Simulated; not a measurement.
# Charge state 0 of H_i (antibonding, by N) in GaN (P6_3mc)

One charge state (0) of a hydrogen interstitial in GaN (P6_3mc), run in a cell of 72 host atoms with 1 H put in.

Calculated with an electronic-structure code; plane-wave PAW DFT, r2SCAN and PBEsol; relaxation and single points of a defect supercell.

### 1. The structure

The cell holds 73 atoms: 36 Ga, 36 N and 1 H. Cell: a = 9.550 Å, b = 9.550 Å, c = 10.368 Å, α = 90.0°, β = 90.0°, γ = 120.0°. It derives from GaN (space group P6_3mc). Nearest the centre at fractional (0.614, 0.562, 0.405): H73 at 0.00 Å, N35 at 1.03 Å, Ga58 at 1.87 Å, Ga34 at 1.87 Å, Ga33 at 1.89 Å, N67 at 2.42 Å, N43 at 2.42 Å, N60 at 2.76 Å.

Coordinates:

```xyz
73
Lattice="9.5498 0.0000 0.0000 -4.7749 8.2704 0.0000 0.0000 0.0000 10.3677" Properties=species:S:1:pos:R:3 pbc="T T T"
Ga    1.5916    0.9189    2.5873
Ga    0.0000    1.8379    5.1792
N     1.5916    0.9189    4.5405
N     0.0000    1.8379    1.9486
Ga    1.5916    0.9189    7.7711
Ga    0.0000    1.8379   10.3630
N     1.5916    0.9189    9.7243
N     0.0000    1.8379    7.1324
Ga    0.0000    3.6757    2.5873
Ga   -1.5916    4.5947    5.1792
N     0.0000    3.6757    4.5405
N    -1.5916    4.5947    1.9486
Ga    0.0000    3.6757    7.7711
Ga   -1.5916    4.5947   10.3630
N     0.0000    3.6757    9.7243
N    -1.5916    4.5947    7.1324
Ga   -1.5916    6.4325    2.5873
Ga   -3.1833    7.3515    5.1792
N    -1.5916    6.4325    4.5405
N    -3.1833    7.3515    1.9486
Ga   -1.5916    6.4325    7.7711
Ga   -3.1833    7.3515   10.3630
N    -1.5916    6.4325    9.7243
N    -3.1833    7.3515    7.1324
Ga    4.7749    0.9189    2.5873
Ga    3.1833    1.8379    5.1792
N     4.7749    0.9189    4.5405
N     3.1833    1.8379    1.9486
Ga    4.7749    0.9189    7.7711
Ga    3.1833    1.8379   10.3630
N     4.7749    0.9189    9.7243
N     3.1833    1.8379    7.1324
Ga    3.1833    3.6757    2.5873
Ga    1.5916    4.5947    5.1792
N     3.1833    3.6757    4.5405
N     1.5916    4.5947    1.9486
Ga    3.1833    3.6757    7.7711
Ga    1.5916    4.5947   10.3630
N     3.1833    3.6757    9.7243
N     1.5916    4.5947    7.1324
Ga    1.5916    6.4325    2.5873
Ga    0.0000    7.3515    5.1792
N     1.5916    6.4325    4.5405
N     0.0000    7.3515    1.9486
Ga    1.5916    6.4325    7.7711
Ga    0.0000    7.3515   10.3630
N     1.5916    6.4325    9.7243
N     0.0000    7.3515    7.1324
Ga    7.9582    0.9189    2.5873
Ga    6.3665    1.8379    5.1792
N     7.9582    0.9189    4.5405
N     6.3665    1.8379    1.9486
Ga    7.9582    0.9189    7.7711
Ga    6.3665    1.8379   10.3630
N     7.9582    0.9189    9.7243
N     6.3665    1.8379    7.1324
Ga    6.3665    3.6757    2.5873
Ga    4.7749    4.5947    5.1792
N     6.3665    3.6757    4.5405
N     4.7749    4.5947    1.9486
Ga    6.3665    3.6757    7.7711
Ga    4.7749    4.5947   10.3630
N     6.3665    3.6757    9.7243
N     4.7749    4.5947    7.1324
Ga    4.7749    6.4325    2.5873
Ga    3.1833    7.3515    5.1792
N     4.7749    6.4325    4.5405
N     3.1833    7.3515    1.9486
Ga    4.7749    6.4325    7.7711
Ga    3.1833    7.3515   10.3630
N     4.7749    6.4325    9.7243
N     3.1833    7.3515    7.1324
H     3.1833    4.6470    4.2032
```

The host's dielectric constants go in as inputs: (5.83, 5.83, 6.02) for the electrons alone, (10.10, 10.10, 11.19) with the ions, computed on the host (DFPT, PBEsol, on the r2SCAN cell), and a cell off the functional's own equilibrium shifts the ionic part.

The cell's shortest repeat is 9.5 Å.

The total moment is held at 1 μB.

### 2. Relaxing the atoms, r2SCAN

Random displacements of about 0.05 Å break the site symmetry at the start, so that the relaxation can reach a distorted minimum if there is one. Forces are taken at one point at (¼, ¼, ¼). The electron count is odd, so at least one spin is unpaired; this run locks the moment at 1 μB.

q0_M1.relax/input.yaml reads:

```yaml
crystal:
  lattice:
    - [3.18327254, 0.0, 0.0]
    - [-1.59163627, 2.75679489, 0.0]
    - [0.0, 0.0, 5.18383161]
  atoms:
    - { symbol: Ga, position: [0.66666667, 0.33333333, 0.49910624] }
    - { symbol: Ga, position: [0.33333333, 0.66666667, 0.99910624] }
    - { symbol: "N", position: [0.66666667, 0.33333333, 0.87589376] }
    - { symbol: "N", position: [0.33333333, 0.66666667, 0.37589376] }
  supercell: [3, 3, 2]
  defects:
    - { interstitial: { symbol: H, position: [0.614274, 0.561881, 0.405413] } }
basis:
  ecutwfc: 500
  xc_grid: 2
hamiltonian:
  xc: r2scan
  pseudopotentials: { kind: paw, paw: { folder: soft_1 } }
kpoints:
  mp_grid: { grid: [1, 1, 1], shift: [0.25, 0.25, 0.25] }
magnetization:
  spin_polarized: true
  initial_magnetization: 1
  spin_locking: { lock_magnetization: hard }
scf:
  occupations: { method: fixed }
  max_iter: 80
output:
  forces: true
  charged_corrections: { epsilon: [5.83, 5.83, 6.02], static_epsilon: [10.1, 10.1, 11.19] }
relax:
  f_tol: 0.02
  max_steps: 80
  random_displacement: { amplitude: 0.05, seed: 4129 }
checkpoint:
  write: "../q0_M1.relax.run"
  compress: false
  write_wavefunctions: true
  write_every: 100000
```

Launch:

```
dft run input.yaml --threads 4 --pin off --max-ram 15073MiB --backend cpu --events-out ev --progress --plain --runs-dir out
```

Numbers of over 12 decimals in the logs are rounded to 6 here.

Log:

```text
[... repeated set-up lines and file paths are left out, and long positions are rounded to six places ...]
Warning: This run holds its total moment fixed (magnetization.spin_locking.lock_magnetization: hard) and mixes its density by anderson or broyden (scf.mixing.algorithm, typed or taken by auto). [...]
Engine: dft, aarch64-unknown-linux-gnu
Pseudopotentials: kind: paw
Pseudopotential: Ga, paw, valence charge 13, recommended cutoff 500 eV (meta_gga), soft_1/Ga.paw
Pseudopotential: N, paw, valence charge 5, recommended cutoff 500 eV (meta_gga), soft_1/N.paw
Pseudopotential: H, paw, valence charge 1, recommended cutoff 500 eV (meta_gga), soft_1/H.paw
Functional definition: r2SCAN
  parameter k0 = 0.174
  parameter k1 = 0.065
  parameter a1 = 4.9479
  exchange = r2scan_x(k0 = k0, k1 = k1, a1 = a1)
  correlation = r2scan_c
Crystal: 73 atoms, lattice volume = 818.845 Å³
Basis set: ecut = 500 eV, 20899 PW (Γ), exchange–correlation on 144×144×160 points (8 copies of the dense FFT grid, shifted against one another)
Bands: 398, of which v1, the nominal top of the filled ones, is band 325 counted from 1 (324 counted from 0)
Symmetry: 1 space group operations
k-points: 1
Non-local potential: Ga, projectors of the file, l = 0: 2, l = 1: 2, l = 2: 3, l = 3: 1
Non-local potential: N, projectors of the file, l = 0: 2, l = 1: 2, l = 2: 1
Non-local potential: H, projectors of the file, l = 0: 2, l = 1: 1
PAW form: soft (Blöchl's): semilocal exchange-correlation on the pseudo side does not see the compensation charge
PAW frozen core: Ga, regenerated for the run's functional (the file was generated under x = pbe(κ = 0.804, μ = 0.219515), c = pbe(β = 0.066725))
PAW frozen core: N, regenerated for the run's functional (the file was generated under x = pbe(κ = 0.804, μ = 0.219515), c = pbe(β = 0.066725))
PAW one-centre angular grid: Ga, 590 points (default); XC on 160 Gauss nodes
PAW one-centre angular grid: N, 302 points (default); XC on 160 Gauss nodes
PAW one-centre angular grid: H, 302 points (default); XC on 160 Gauss nodes
Initial density: superposition of atomic densities (chi_scale 0.1, normalization cell, long waves kept (reshape's long-wave potential 0.04 eV rms))
Starting moments: Σ|m| = 1 μB on 73 of 73 sites
Initial wavefunctions: pseudopotential atomic-orbital guess
Functional: x = r2scan, c = r2scan; τ floored in thin density (d = 2e-4 eV/Å³)
SCF iter   1: F=—  HF=-150378.796858 eV  |F-HF|=—  |Δ(HF+E_count)|=         —  Δρ=5.89e-2 (↑5.72e-2 ↓5.89e-2)  dr2=9.01e1  dr2_τ=2.61e0  dr2_m=2.10e-2  M=1.000 μB ∫|m|=1.037 μB  β_m=1.20  ethr=3.10e-3  ⟨swp⟩=4.0  Hψ=2085  notcnv=0  defer=140
preconditioner: auto → Resta (q_TF=auto, 2.625 Å⁻¹)  ε∞=4.4  [insulator: Δε(μ)=0.720 eV  Ē_g=17.955 eV  n_scr=236 (ndim 8)  ℏωp=33.1 eV  f_vac=0.000  ε∞_Penn≈4.4]
spin=Collinear: Resta preconditioning applied to the charge; magnetization (m = ρ↑ − ρ↓) channel mixes plain (no charge-response kernel on spin).
SCF iter   2: F=—  HF=-150363.815419 eV  |F-HF|=—  |Δ(HF+E_count)|=    1.50e1  Δρ=3.71e-2 (↑3.71e-2 ↓3.66e-2)  dr2=3.20e1  dr2_τ=1.33e-1  dr2_m=1.88e-3  M=1.000 μB ∫|m|=1.095 μB  β_m=1.20  ethr=3.10e-3  ⟨swp⟩=2.0  Hψ=1515  notcnv=0  defer=134  κ⁻¹=1.0e0(r=1)
SCF iter   3: F=—  HF=-150361.221626 eV  |F-HF|=—  |Δ(HF+E_count)|=    2.59e0  Δρ=1.70e-2 (↑1.67e-2 ↓1.70e-2)  dr2=5.09e0  dr2_τ=3.03e-2  dr2_m=1.78e-3  M=1.000 μB ∫|m|=1.152 μB  β_m=1.20  ethr=3.10e-3  ⟨swp⟩=2.5  Hψ=1325  notcnv=0  defer=137  κ⁻¹=7.5e-2(r=2)
SCF iter   4: F=—  HF=-150361.182087 eV  |F-HF|=—  |Δ(HF+E_count)|=   3.95e-2  Δρ=9.57e-3 (↑9.57e-3 ↓9.30e-3)  dr2=1.64e0  dr2_τ=1.54e-2  dr2_m=4.27e-4  M=1.000 μB ∫|m|=1.143 μB  β_m=1.20  ethr=7.84e-4  ⟨swp⟩=2.0  Hψ=981  notcnv=0  defer=143  κ⁻¹=9.9e-3(r=3)
SCF iter   5: F=—  HF=-150361.083699 eV  |F-HF|=—  |Δ(HF+E_count)|=   9.84e-2  Δρ=2.42e-3 (↑2.42e-3 ↓2.06e-3)  dr2=8.67e-2  dr2_τ=6.56e-4  dr2_m=1.71e-3  M=1.000 μB ∫|m|=1.123 μB  β_m=1.20  ethr=2.52e-4  ⟨swp⟩=2.5  Hψ=1317  notcnv=0  defer=142  κ⁻¹=2.9e-4(r=4)
SCF iter   6: F=—  HF=-150361.124771 eV  |F-HF|=—  |Δ(HF+E_count)|=   4.11e-2  Δρ=1.76e-3 (↑1.61e-3 ↓1.76e-3)  dr2=4.50e-2  dr2_τ=2.59e-4  dr2_m=1.81e-4  M=1.000 μB ∫|m|=1.133 μB  β_m=1.20  ethr=1.34e-5  ⟨swp⟩=3.0  Hψ=1428  notcnv=0  defer=143  κ⁻¹=1.8e-4(r=5)
SCF iter   7: F=—  HF=-150361.148520 eV  |F-HF|=—  |Δ(HF+E_count)|=   2.37e-2  Δρ=8.52e-4 (↑8.52e-4 ↓7.28e-4)  dr2=1.07e-2  dr2_τ=7.09e-5  dr2_m=2.76e-4  M=1.000 μB ∫|m|=1.132 μB  β_m=1.20  ethr=6.93e-6  ⟨swp⟩=3.0  Hψ=1536  notcnv=0  defer=143  κ⁻¹=1.3e-4(r=6)
SCF iter   8: F=—  HF=-150361.153539 eV  |F-HF|=—  |Δ(HF+E_count)|=   5.02e-3  Δρ=3.45e-4 (↑3.45e-4 ↓3.05e-4)  dr2=2.84e-3  dr2_τ=1.65e-5  dr2_m=7.73e-5  M=1.000 μB ∫|m|=1.130 μB  β_m=1.20  ethr=1.65e-6  ⟨swp⟩=2.5  Hψ=1425  notcnv=0  defer=143  κ⁻¹=1.6e-5(r=7)
SCF iter   9: F=—  HF=-150361.153950 eV  |F-HF|=—  |Δ(HF+E_count)|=   4.11e-4  Δρ=1.39e-4 (↑1.39e-4 ↓1.21e-4)  dr2=4.05e-4  dr2_τ=4.49e-6  dr2_m=1.45e-5  M=1.000 μB ∫|m|=1.134 μB  β_m=1.20  ethr=4.37e-7  ⟨swp⟩=3.0  Hψ=1451  notcnv=0  defer=143  κ⁻¹=7.3e-6(r=8)
SCF iter  10: F=—  HF=-150361.154036 eV  |F-HF|=—  |Δ(HF+E_count)|=   8.57e-5  Δρ=7.26e-5 (↑7.26e-5 ↓6.68e-5)  dr2=6.07e-5  dr2_τ=8.44e-7  dr2_m=1.36e-6  M=1.000 μB ∫|m|=1.132 μB  β_m=1.20  ethr=6.24e-8  ⟨swp⟩=2.0  Hψ=1311  notcnv=0  defer=143  κ⁻¹=2.5e-6(r=8)
SCF iter  11: F=—  HF=-150361.154189 eV  |F-HF|=—  |Δ(HF+E_count)|=   1.53e-4  Δρ=4.47e-5 (↑4.17e-5 ↓4.47e-5)  dr2=2.31e-5  dr2_τ=2.71e-7  dr2_m=2.49e-7  M=1.000 μB ∫|m|=1.130 μB  β_m=1.20  ethr=9.36e-9  ⟨swp⟩=2.5  Hψ=1311  notcnv=0  defer=143  κ⁻¹=2.9e-6(r=8)
SCF iter  12: F=-150361.154280 eV  HF=-150361.154268 eV  |F-HF|=1.18e-5  |Δ(HF+E_count)|=   7.89e-5  Δρ=2.28e-5 (↑2.28e-5 ↓2.06e-5)  dr2=7.02e-6  dr2_τ=6.65e-8  dr2_m=4.70e-8  M=1.000 μB ∫|m|=1.130 μB  ethr=1.54e-9  ⟨swp⟩=4.0  Hψ=2212  notcnv=0
SCF 1 converged in 12 iterations: F = -150361.154280 eV  dr2 = 7.02e-6
  greatest PAW one-centre occupation: 0.995 electrons in one spin orbital (limit 2), on the Ga atom at site 57 (counted from 0), in its partial waves of l = 2
relax step   1: F+E_penalty+E_count = -150361.15427969 eV  Δ(F+E_penalty+E_count) = +0.000e0 eV  max|allowed force component| = 3.489e0 eV/Å  Δτ_max = 0.0000 Å  (12 SCF iters, dr2 threshold 1.00e-5 eV, accepted)
[... the SCF cycles and remarks between the steps are left out from here to the last step ...]
relax step   2: F+E_penalty+E_count = -150363.24296257 eV  Δ(F+E_penalty+E_count) = -2.089e0 eV  max|allowed force component| = 1.493e0 eV/Å  Δτ_max = 0.1305 Å  (9 SCF iters, dr2 threshold 1.00e-4 eV, accepted)
[...]
relax step  10: F+E_penalty+E_count = -150364.29132290 eV  Δ(F+E_penalty+E_count) = -2.790e-2 eV  max|allowed force component| = 3.404e-1 eV/Å  Δτ_max = 0.0741 Å  (6 SCF iters, dr2 threshold 1.00e-4 eV, accepted)
relax step  11: F+E_penalty+E_count = -150364.29710238 eV  Δ(F+E_penalty+E_count) = -5.779e-3 eV  max|allowed force component| = 5.598e-2 eV/Å  Δτ_max = 0.0309 Å  (5 SCF iters, dr2 threshold 3.49e-5 eV, accepted)
SCF iter   1: F=—  HF=-150364.296957 eV  |F-HF|=—  |Δ(HF+E_count)|=         —  Δρ=2.30e-4 (↑2.09e-4 ↓2.30e-4)  dr2=5.99e-4  dr2_τ=4.00e-4  dr2_m=1.08e-5  M=1.000 μB ∫|m|=1.160 μB  β_m=1.20  ethr=7.69e-7  ⟨swp⟩=4.0  Hψ=1797  notcnv=0  defer=143
SCF iter   2: F=—  HF=-150364.297390 eV  |F-HF|=—  |Δ(HF+E_count)|=   4.33e-4  Δρ=1.57e-4 (↑1.57e-4 ↓1.52e-4)  dr2=2.72e-4  dr2_τ=1.05e-6  dr2_m=3.58e-7  M=1.000 μB ∫|m|=1.160 μB  β_m=1.20  ethr=9.22e-8  ⟨swp⟩=2.0  Hψ=1519  notcnv=0  defer=134  κ⁻¹=1.0e0(r=1)
SCF iter   3: F=—  HF=-150364.297355 eV  |F-HF|=—  |Δ(HF+E_count)|=   3.50e-5  Δρ=8.50e-5 (↑8.09e-5 ↓8.50e-5)  dr2=8.04e-5  dr2_τ=4.35e-7  dr2_m=2.25e-7  M=1.000 μB ∫|m|=1.160 μB  β_m=1.20  ethr=4.19e-8  ⟨swp⟩=2.0  Hψ=872  notcnv=0  defer=134  κ⁻¹=1.1e-1(r=2)
SCF iter   4: F=—  HF=-150364.297870 eV  |F-HF|=—  |Δ(HF+E_count)|=   5.15e-4  Δρ=1.46e-5 (↑1.45e-5 ↓1.46e-5)  dr2=5.77e-6  dr2_τ=3.67e-8  dr2_m=8.55e-8  M=1.000 μB ∫|m|=1.160 μB  β_m=1.20  ethr=1.24e-8  ⟨swp⟩=2.0  Hψ=1311  notcnv=0  defer=134  κ⁻¹=5.3e-3(r=3)
SCF iter   5: F=—  HF=-150364.297873 eV  |F-HF|=—  |Δ(HF+E_count)|=   2.14e-6  Δρ=9.65e-6 (↑9.65e-6 ↓9.01e-6)  dr2=2.58e-6  dr2_τ=1.20e-8  dr2_m=1.82e-8  M=1.000 μB ∫|m|=1.160 μB  β_m=1.20  ethr=8.89e-10  ⟨swp⟩=2.0  Hψ=1126  notcnv=0  defer=134  κ⁻¹=2.0e-3(r=4)
SCF iter   6: F=—  HF=-150364.297874 eV  |F-HF|=—  |Δ(HF+E_count)|=   1.10e-6  Δρ=5.44e-6 (↑4.88e-6 ↓5.44e-6)  dr2=7.72e-7  dr2_τ=3.42e-9  dr2_m=5.16e-9  M=1.000 μB ∫|m|=1.160 μB  β_m=1.20  ethr=3.97e-10  ⟨swp⟩=2.0  Hψ=1128  notcnv=0  defer=134  κ⁻¹=3.3e-4(r=5)
SCF iter   7: F=—  HF=-150364.297874 eV  |F-HF|=—  |Δ(HF+E_count)|=   3.60e-8  Δρ=1.57e-6 (↑1.57e-6 ↓1.48e-6)  dr2=7.01e-8  dr2_τ=3.91e-10  dr2_m=1.53e-9  M=1.000 μB ∫|m|=1.160 μB  β_m=1.20  ethr=1.54e-11  ⟨swp⟩=2.5  Hψ=2339  notcnv=0  κ⁻¹=9.2e-5(r=6)
SCF iter   8: F=-150364.297874 eV  HF=-150364.297874 eV  |F-HF|=3.75e-8  |Δ(HF+E_count)|=   3.20e-9  Δρ=8.46e-7 (↑8.24e-7 ↓8.46e-7)  dr2=1.40e-8  dr2_τ=8.85e-11  dr2_m=1.24e-10  M=1.000 μB ∫|m|=1.160 μB  ethr=1.08e-11  ⟨swp⟩=3.0  Hψ=1920  notcnv=0
SCF 12 converged in 8 iterations: F = -150364.297874 eV  dr2 = 1.40e-8
relax step  12: F+E_penalty+E_count = -150364.29787369 eV  Δ(F+E_penalty+E_count) = -7.713e-4 eV  max|allowed force component| = 1.227e-2 eV/Å  Δτ_max = 0.0068 Å  (8 SCF iters, accepted)
NSCF: frozen V_eff on 1 k-points
the band table was solved once a step of the walk had ended and its energy, with any forces and stress, was formed, with the checks that follow a solve (2980 applications of the Hamiltonian). They found nothing against the state; [...]
iter 1 solved again at ethr=2.15e-12 eV; its pass at ethr=3.10e-3 eV (dr2=1.40e-8 eV) is discarded
SCF iter   1: F=—  HF=-150364.297874 eV  |F-HF|=—  |Δ(HF+E_count)|=         —  Δρ=8.46e-7 (↑8.24e-7 ↓8.46e-7)  dr2=1.40e-8  dr2_τ=8.86e-11  dr2_m=1.26e-10  M=1.000 μB ∫|m|=1.160 μB  β_m=1.20  ethr=2.15e-12  ⟨swp⟩=2.0  Hψ=2799  notcnv=0
SCF iter   2: F=-150364.297874 eV  HF=-150364.297874 eV  |F-HF|=2.04e-8  |Δ(HF+E_count)|=   2.07e-8  Δρ=6.52e-7 (↑6.41e-7 ↓6.52e-7)  dr2=8.53e-9  dr2_τ=4.71e-11  dr2_m=7.71e-12  M=1.000 μB ∫|m|=1.160 μB  ethr=2.15e-12  ⟨swp⟩=2.5  Hψ=1454  notcnv=0
SCF 13 converged in 2 iterations: F = -150364.297874 eV  dr2 = 8.53e-9
NSCF: frozen V_eff on 1 k-points
the band table was solved once a step of the walk had ended and its energy, with any forces and stress, was formed, with the checks that follow a solve (2235 applications of the Hamiltonian). They found nothing against the state; [...]
SCF converged after 2 iterations
Stability not checked: this state was not tested for a lower state beside it, because the mixer in use, unlike msr1, does not test its closes by its own steps (another_mixer; see scf.mixing.algorithm and scf.lower_state_search)
Magnetization: 1.0000 μB (325.0000 up, 324.0000 down)
Absolute magnetization: 1.1421 μB (∫|ρ↑−ρ↓|, with the PAW one-centre terms)
Spin contamination: 0.0042 ħ² per cell (⟨S²⟩ above its minimum at these occupations)
Per-site moments (μB) at R_I (Å): [(-0.000189799, 0.801025), (-0.00047183, 0.798738), (0.060250, 0.795376), [... 70 left out ...]
Free energy (F): -150364.297874 eV
Harris-Foulkes:  -150364.297874 eV  (|F-HF|=2.04e-8)
Internal energy: -150364.297874 eV  (E = F + TS)
E sigma→0 (E₀):  -150364.297874 eV
Fermi energy:    11.961509 (↑ 11.961509, ↓ 9.172052) eV
--- Per-component energies (eV) ---
  E_band       = -530.356923
  E_kinetic    = 8681.886659
  E_local      = -50989.571510  (includes V_loc(G=0)·N_el)
  E_nonlocal   = -1909.884525
  E_hartree    = 32371.519166
  E_xc         = -4184.697496
  E_vxc        = -5060.716338  (∫ρ·V_xc dr)
  E_paw        = -77088.720543  (= ΣΔE_a)
  E_vpaw       = -16271.077457  (= ΣTr[D̂ρ^β])
  E_aug_tail   = 0.000800  (compensation charges beyond the density's cutoff)
  E_vtau       = 275.966977  (kinetic-family band-sum trace: ∫τ·v_τ [+ j·A + Jᵃ·Aᵃ] dr)
  E_ewald      = -57220.255739
  E_core_change = -24.574685  (= ΣΔE_core)
  E_smearing   = -0.000000  (= −TS)
  E_closure    = -0.000000  (closes the sum)
  Σ components = -150364.297874   (vs F -150364.297874, Δ=0.00e0)
--- Forces (eV/Å), atoms counted from 1 ---
  atom   1  Ga     0.00218355    -0.00074924    -0.00196252
  atom   2  Ga     0.00126015     0.00067925     0.00142165
  [... 30 atoms left out ...]
  atom  33  Ga     0.00034281     0.00244152     0.00469495
  atom  34  Ga     0.00791496    -0.00830012     0.00395452
  atom  35  N      0.00078299    -0.00555429     0.01228661
  atom  36  N     -0.00207232    -0.00050019    -0.00142835
  [... 6 atoms left out ...]
  atom  43  N     -0.00388974     0.00393220    -0.00010686
  [... 14 atoms left out ...]
  atom  58  Ga    -0.00747276    -0.00637087     0.00419123
  [... 1 atom left out ...]
  atom  60  N      0.00134163    -0.00021340    -0.00124709
  [... 5 atoms left out ...]
  atom  66  Ga     0.00052448    -0.00194972     0.00408245
  atom  67  N      0.00578410     0.00540351     0.00187610
  [... 5 atoms left out ...]
  atom  73  H     -0.00270983     0.00974603    -0.01019095
  max |Σ_I F_I| component: 1.85e-3 eV/Å
--- Band table (eV) ---
  k-point 0 ↑: bands = ["-7.8663", "-7.0874", "-6.9170", "-6.8634", [... 390 left out ...] "18.7284", "18.8628", "18.9431", "19.1035"]
  k-point 0 ↓: bands = ["-7.7910", "-7.0768", "-6.9100", "-6.8485", [... 390 left out ...] "18.7588", "18.8839", "18.9720", "19.1368"]
--- Relaxed structure (12 steps of the walk, 12 accepted, 0 SCFs on fresh bases) ---
  F+E_penalty+E_count = -150364.29787369 eV   max|allowed force component| = 1.227e-2 eV/Å
  atoms:
    - { symbol: Ga, position: [0.221260, 0.109026, 0.250776] }
    - { symbol: Ga, position: [0.110626, 0.220024, 0.500040] }
    [... 30 atoms left out ...]
    - { symbol: Ga, position: [0.554360, 0.441874, 0.235646] }
    - { symbol: Ga, position: [0.437970, 0.557857, 0.502347] }
    - { symbol: N, position: [0.590446, 0.514917, 0.412794] }
    - { symbol: N, position: [0.441441, 0.554747, 0.183721] }
    [... 6 atoms left out ...]
    - { symbol: N, position: [0.553627, 0.781680, 0.438939] }
    [... 14 atoms left out ...]
    - { symbol: Ga, position: [0.785045, 0.557469, 0.502352] }
    [... 1 atom left out ...]
    - { symbol: N, position: [0.780148, 0.555043, 0.183754] }
    [... 5 atoms left out ...]
    - { symbol: Ga, position: [0.777911, 0.889931, 0.500141] }
    - { symbol: N, position: [0.894017, 0.781704, 0.439182] }
    [... 5 atoms left out ...]
    - { symbol: H, position: [0.647484, 0.631061, 0.376924] }
```

Wall time 12 min (4 threads of Arm Neoverse V2, shared host); peak memory 4.9 GiB; 46 min of CPU time.

The steps of the relaxation:

| step | energy less that of the first step (eV) | largest force component (eV/Å) |
| --- | --- | --- |
| 1 | 0.0000 | 3.4886 |
| 2 | -2.0887 | 1.4930 |
| 3 | -2.7686 | 0.1425 |
| 4 | -2.7823 | 0.0870 |
| 5 | -2.7910 | 0.1967 |
| 6 | -2.8099 | 0.2378 |
| 7 | -2.8694 | 0.5397 |
| 8 | -3.0551 | 1.0337 |
| 9 | -3.1091 | 0.6202 |
| 10 | -3.1370 | 0.3404 |
| 11 | -3.1428 | 0.0560 |
| 12 | -3.1436 | 0.0123 |

The atoms that moved most (Å, from the sites as typed, ahead of the random displacement, the mean shift of all atoms taken out):

| atom | dx | dy | dz | length |
| --- | --- | --- | --- | --- |
| H73 | -0.010 | 0.576 | -0.291 | 0.645 |
| N35 | 0.000 | 0.586 | -0.257 | 0.640 |
| Ga33 | 0.004 | -0.018 | -0.140 | 0.141 |
| N32 | 0.001 | -0.077 | 0.097 | 0.124 |
| Ga26 | -0.001 | -0.027 | 0.076 | 0.081 |
| Ga34 | -0.070 | 0.022 | 0.033 | 0.080 |
| Ga58 | 0.063 | 0.019 | 0.033 | 0.074 |
| Ga29 | 0.017 | -0.042 | 0.035 | 0.057 |

The largest force component ends at 0.0123 eV/Å, within the tolerance of 0.02 eV/Å. The energy fell by 3.14 eV, counted from the randomly displaced start.

Neighbours of H73 at the end:

| atom | distance (Å) |
| --- | --- |
| N35 | 1.030 |
| N43 | 2.139 |
| Ga33 | 2.143 |
| N67 | 2.155 |
| Ga34 | 2.187 |
| Ga58 | 2.199 |
| Ga41 | 2.400 |
| Ga65 | 2.417 |

[end of part 1 of 2]

[Logs are printed without paths, hosts, clocks, repeated set-up lines and the standing remarks that a program may print on its own settings, such as how far it seeks lower states.]

[Hosts, paths, dates, database ids (printed as entryN), source tags and the programs' standing remarks are cut or masked in the printed files.]

[A defect's name tells the site on which it was built; relaxed atoms can leave that site.]

[For some hosts the program warned that the k-mesh of the response run may be too coarse for force constants and the static dielectric constant; such warnings are not shown here.]
